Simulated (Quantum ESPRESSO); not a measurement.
# CaF2 (Fluorite): how pressure shifts the optical phonon

Aim: the Grüneisen parameter and the pressure coefficient of an optical mode of CaF2 (Fluorite).

Method: DFT PBE, scalar-relativistic, plane waves, GBRV ultrasoft pseudopotentials, in Quantum ESPRESSO 7.5.

## 1. Set-up

The structure is cubic, space group Fm-3m (No. 225). The conventional cell has a = 5.509 Å, b = 5.509 Å, c = 5.509 Å, α = 90.00°, β = 90.00°, γ = 90.00°. Nearest to Ca lie 8 F at 2.39 Å. F has 4 Ca at 2.39 Å nearest. Farther neighbours and most contacts between anions are not listed.

As a file:

```cif
data_structure
_symmetry_space_group_name_H-M 'Fm-3m'
_symmetry_Int_Tables_number 225
_cell_length_a 5.5094
_cell_length_b 5.5094
_cell_length_c 5.5094
_cell_angle_alpha 90.000
_cell_angle_beta 90.000
_cell_angle_gamma 90.000
_cell_volume 167.23
loop_
_atom_site_label
_atom_site_type_symbol
_atom_site_symmetry_multiplicity
_atom_site_Wyckoff_symbol
_atom_site_fract_x
_atom_site_fract_y
_atom_site_fract_z
_atom_site_occupancy
Ca1 Ca 4 a 0.00000 0.00000 0.00000 1
F1 F 8 c 0.75000 0.25000 0.75000 1
```

This is the cell after its relaxation at this level of theory, not the database cell from which that began.

## 2. Runs at several volumes

The relaxed cell is scaled uniformly; in this structure symmetry fixes all atoms, so nothing has to be relaxed anew. Each volume gets a ground state and a response at Γ. The mode followed is the highest one without the macroscopic field, of symmetry T2g; longitudinal polar modes lie higher. Cutoff 55 Ry, k mesh 8×8×8.

From the response at V/V₀ = 0.94:

What it wrote:

```text
[banners, grids, parts of the stress and lines that vanish by symmetry left out]
Program PHONON v.7.5
     Reading xml data from directory:

[...]
Exchange-correlation= PBE
                           (   1   4   3   4   0   0   0)
[...]
kinetic-energy cut-off    =      55.0000  Ry
     charge density cut-off    =     440.0000  Ry
     convergence threshold     =      1.0E-18
[...]
Exchange-correlation= PBE
                           (   1   4   3   4   0   0   0)
[...]
q = (   0.0000000   0.0000000   0.0000000 )
     49 Sym.Ops. (with q -> -q+G )
     G cutoff =  579.6304  (  41151 G-vectors)     FFT grid: ( 50, 50, 50)
     G cutoff =  289.8152  (  14553 G-vectors)  smooth grid: ( 36, 36, 36)
     number of k points=    29
[...]
Mode symmetry, O_h (m-3m)  point group:
[...]
Dielectric constant
[...]
End of electric fields calculation
          Dielectric constant in cartesian axis
          (       2.294825231       0.000000000       0.000000000 )
          (       0.000000000       2.294825231      -0.000000000 )
          (       0.000000000      -0.000000000       2.294825231 )
          Effective charges (d Force / dE) in cartesian axis without acoustic sum rule applied (asr)
           atom    1  Ca    Mean Z*:        2.37410
      Ex  (        2.37410       -0.00000       -0.00000 )
      Ey  (       -0.00000        2.37410       -0.00000 )
      Ez  (       -0.00000       -0.00000        2.37410 )
           atom    2  F     Mean Z*:       -1.18529
      Ex  (       -1.18529        0.00000       -0.00000 )
      Ey  (        0.00000       -1.18529       -0.00000 )
      Ez  (       -0.00000       -0.00000       -1.18529 )
           atom    3  F     Mean Z*:       -1.18529
      Ex  (       -1.18529       -0.00000        0.00000 )
      Ey  (        0.00000       -1.18529        0.00000 )
      Ez  (       -0.00000        0.00000       -1.18529 )
          Effective charges Sum: Mean:        0.00352
[...]
Effective charges (d Force / dE) in cartesian axis with asr applied:
           atom    1  Ca    Mean Z*:        2.37293
[...]
atom    2  F     Mean Z*:       -1.18647
[...]
atom    3  F     Mean Z*:       -1.18647
[...]
Representation #   1 modes #   1   2   3
[...]
End of self-consistent calculation
     Convergence has been achieved
     Representation #   2 modes #   4   5   6
[...]
End of self-consistent calculation
     Convergence has been achieved
     Representation #   3 modes #   7   8   9
[...]
End of self-consistent calculation
     Convergence has been achieved
[...]
Dielectric constant in cartesian axis
          (       2.294825231       0.000000000       0.000000000 )
          (       0.000000000       2.294825231      -0.000000000 )
          (       0.000000000      -0.000000000       2.294825231 )
          Effective charges (d Force / dE) in cartesian axis without acoustic sum rule applied (asr)
           atom    1  Ca    Mean Z*:        2.37410
      Ex  (        2.37410       -0.00000       -0.00000 )
      Ey  (       -0.00000        2.37410       -0.00000 )
      Ez  (       -0.00000       -0.00000        2.37410 )
           atom    2  F     Mean Z*:       -1.18529
      Ex  (       -1.18529        0.00000       -0.00000 )
      Ey  (        0.00000       -1.18529       -0.00000 )
      Ez  (       -0.00000       -0.00000       -1.18529 )
           atom    3  F     Mean Z*:       -1.18529
      Ex  (       -1.18529       -0.00000        0.00000 )
      Ey  (        0.00000       -1.18529        0.00000 )
      Ez  (       -0.00000        0.00000       -1.18529 )
          Effective charges Sum: Mean:        0.00352
[...]
Effective charges (d Force / dE) in cartesian axis with asr applied:
           atom    1  Ca    Mean Z*:        2.37293
[...]
atom    2  F     Mean Z*:       -1.18647
[...]
atom    3  F     Mean Z*:       -1.18647
[...]
q = (    0.000000000   0.000000000   0.000000000 )
[...]
freq (    1) =       0.172243 [THz] =       5.745420 [cm-1]
     freq (    2) =       0.172243 [THz] =       5.745420 [cm-1]
     freq (    3) =       0.172243 [THz] =       5.745420 [cm-1]
     freq (    4) =       8.093530 [THz] =     269.971112 [cm-1]
     freq (    5) =       8.093530 [THz] =     269.971112 [cm-1]
     freq (    6) =       8.093530 [THz] =     269.971112 [cm-1]
     freq (    7) =      10.093474 [THz] =     336.682059 [cm-1]
     freq (    8) =      10.093474 [THz] =     336.682059 [cm-1]
     freq (    9) =      10.093474 [THz] =     336.682059 [cm-1]
[...]
Mode symmetry, O_h (m-3m)  point group:
     freq (   1-   3) =          5.7  [cm-1]   --> T_1u G_15  G_4- I
     freq (   4-   6) =        270.0  [cm-1]   --> T_1u G_15  G_4- I
     freq (   7-   9) =        336.7  [cm-1]   --> T_2g G_25' G_5+ R

   JOB DONE.
```

One volume, V/V₀ = 0.97, is held back as a test.

| V/V₀ | volume (Å³/atom) | pressure (GPa) | ω (cm⁻¹) |
| --- | --- | --- | --- |
| 0.94 | 13.099 | 5.52 | 336.68 |
| 0.97 | 13.518 | 2.53 | held back |
| 1 | 13.936 | -0.01 | 306.08 |
| 1.03 | 14.354 | -2.16 | 292.17 |
| 1.06 | 14.772 | -3.98 | 278.86 |

## 3. The fit

The mode Grüneisen parameter is γ = −d ln ω / d ln V.

| ln(V/V₀) | ln ω |
| --- | --- |
| -0.0619 | 5.8191 |
| 0.0000 | 5.7238 |
| 0.0296 | 5.6773 |
| 0.0583 | 5.6307 |

A straight line through these points has the slope -1.565, so γ = 1.57; at V/V₀ = 0.97 it predicts ω = exp(5.7229 + 0.0477) = 320.72 cm⁻¹.

A parabola of pressure against ln V through V/V₀ = 0.97, 1 and 1.03 gives the bulk modulus B = −dP/d ln V = 78 GPa at V₀. With ω₀ from the fitted line the pressure coefficient follows as dω/dP = γ ω₀ / B = 1.57 × 305.8 / 78 = 6.14 cm⁻¹/GPa.

## 4. The run that was held back

What it wrote:

```text
[banners, grids, parts of the stress and lines that vanish by symmetry left out]
[banner, memory and clock lines left out]
Program PHONON v.7.5

[...]
Exchange-correlation= PBE
                           (   1   4   3   4   0   0   0)
[...]
kinetic-energy cut-off    =      55.0000  Ry
     charge density cut-off    =     440.0000  Ry
     convergence threshold     =      1.0E-18
[...]
Exchange-correlation= PBE
                           (   1   4   3   4   0   0   0)
[...]
q = (   0.0000000   0.0000000   0.0000000 )
     49 Sym.Ops. (with q -> -q+G )
     G cutoff =  591.8982  (  42615 G-vectors)     FFT grid: ( 50, 50, 50)
     G cutoff =  295.9491  (  15065 G-vectors)  smooth grid: ( 36, 36, 36)
     number of k points=    29
[...]
Mode symmetry, O_h (m-3m)  point group:
[...]
Dielectric constant
[...]
End of electric fields calculation
          Dielectric constant in cartesian axis
          (       2.274579100       0.000000000       0.000000000 )
          (       0.000000000       2.274579100       0.000000000 )
          (       0.000000000       0.000000000       2.274579100 )
          Effective charges (d Force / dE) in cartesian axis without acoustic sum rule applied (asr)
           atom    1  Ca    Mean Z*:        2.36736
      Ex  (        2.36736        0.00000        0.00000 )
      Ey  (        0.00000        2.36736       -0.00000 )
      Ez  (        0.00000        0.00000        2.36736 )
           atom    2  F     Mean Z*:       -1.18194
      Ex  (       -1.18194       -0.00000       -0.00000 )
[...]
(       0.000000000       0.000000000       2.274579100 )
          Effective charges (d Force / dE) in cartesian axis without acoustic sum rule applied (asr)
           atom    1  Ca    Mean Z*:        2.36736
      Ex  (        2.36736        0.00000        0.00000 )
      Ey  (        0.00000        2.36736       -0.00000 )
      Ez  (        0.00000        0.00000        2.36736 )
           atom    2  F     Mean Z*:       -1.18194
      Ex  (       -1.18194       -0.00000       -0.00000 )
      Ey  (       -0.00000       -1.18194       -0.00000 )
      Ez  (       -0.00000       -0.00000       -1.18194 )
           atom    3  F     Mean Z*:       -1.18194
      Ex  (       -1.18194       -0.00000        0.00000 )
      Ey  (        0.00000       -1.18194       -0.00000 )
      Ez  (        0.00000       -0.00000       -1.18194 )
          Effective charges Sum: Mean:        0.00348
[...]
Effective charges (d Force / dE) in cartesian axis with asr applied:
           atom    1  Ca    Mean Z*:        2.36621
[...]
atom    2  F     Mean Z*:       -1.18310
[...]
atom    3  F     Mean Z*:       -1.18310
[...]
q = (    0.000000000   0.000000000   0.000000000 )
[...]
freq (    1) =       0.136710 [THz] =       4.560160 [cm-1]
     freq (    2) =       0.136710 [THz] =       4.560160 [cm-1]
     freq (    3) =       0.136710 [THz] =       4.560160 [cm-1]
     freq (    4) =       7.466720 [THz] =     249.062974 [cm-1]
     freq (    5) =       7.466720 [THz] =     249.062974 [cm-1]
     freq (    6) =       7.466720 [THz] =     249.062974 [cm-1]
     freq (    7) =       9.617592 [THz] =     320.808325 [cm-1]
     freq (    8) =       9.617592 [THz] =     320.808325 [cm-1]
     freq (    9) =       9.617592 [THz] =     320.808325 [cm-1]
[...]
Mode symmetry, O_h (m-3m)  point group:
     freq (   1-   3) =          4.6  [cm-1]   --> T_1u G_15  G_4- I
     freq (   4-   6) =        249.1  [cm-1]   --> T_1u G_15  G_4- I
     freq (   7-   9) =        320.8  [cm-1]   --> T_2g G_25' G_5+ R
```

It gives 320.81 cm⁻¹ against the predicted 320.72 cm⁻¹, a miss of 0.09 cm⁻¹.

## 5. What came out

- mode Grüneisen parameter: 1.565
- bulk modulus: 77.9 GPa
- pressure coefficient: 6.14 cm⁻¹/GPa

In words: The highest optical mode of CaF2 (Fluorite) without the LO-TO term stiffens by 6.14 cm⁻¹ a GPa near the relaxed volume, with γ = 1.57. The power law meets all 5 runs within 0.11 %; between neighbouring volumes γ runs from 1.54 to 1.62. Such a coefficient turns a measured shift of this mode into a hydrostatic stress; uniaxial or biaxial stress splits the mode and needs deformation potentials. These are harmonic values at zero temperature for the structure held cubic, which a run at Γ can't show to be stable; the bulk modulus rests on three points.

Wall times in the study that this comes from, which may hold more runs than are used here (PBE, CaF2, 3 atoms, k-mesh 8×8×8, cutoff 55 Ry), all on 4 MPI ranks of Arm Neoverse V2, shared host:

| program | run | runs | wall time |
| --- | --- | --- | --- |
| Quantum ESPRESSO's pw.x | SCF | 5 | 6.5 to 7.3 s each |
| Quantum ESPRESSO's ph.x | phonons by linear response | 5 | 2 to 2.3 min each |

Each time is that of one step. Some steps read the files of earlier runs, which need not all be listed here.

[Host names and launcher messages were left out of these logs when they were recorded.]

[Logs are printed without paths, hosts, clocks, repeated set-up lines and the standing remarks that a program may print on its own settings, such as how far it seeks lower states.]

[Hosts, paths, dates, database ids (printed as entryN), source tags and the programs' standing remarks are cut or masked in the printed files.]
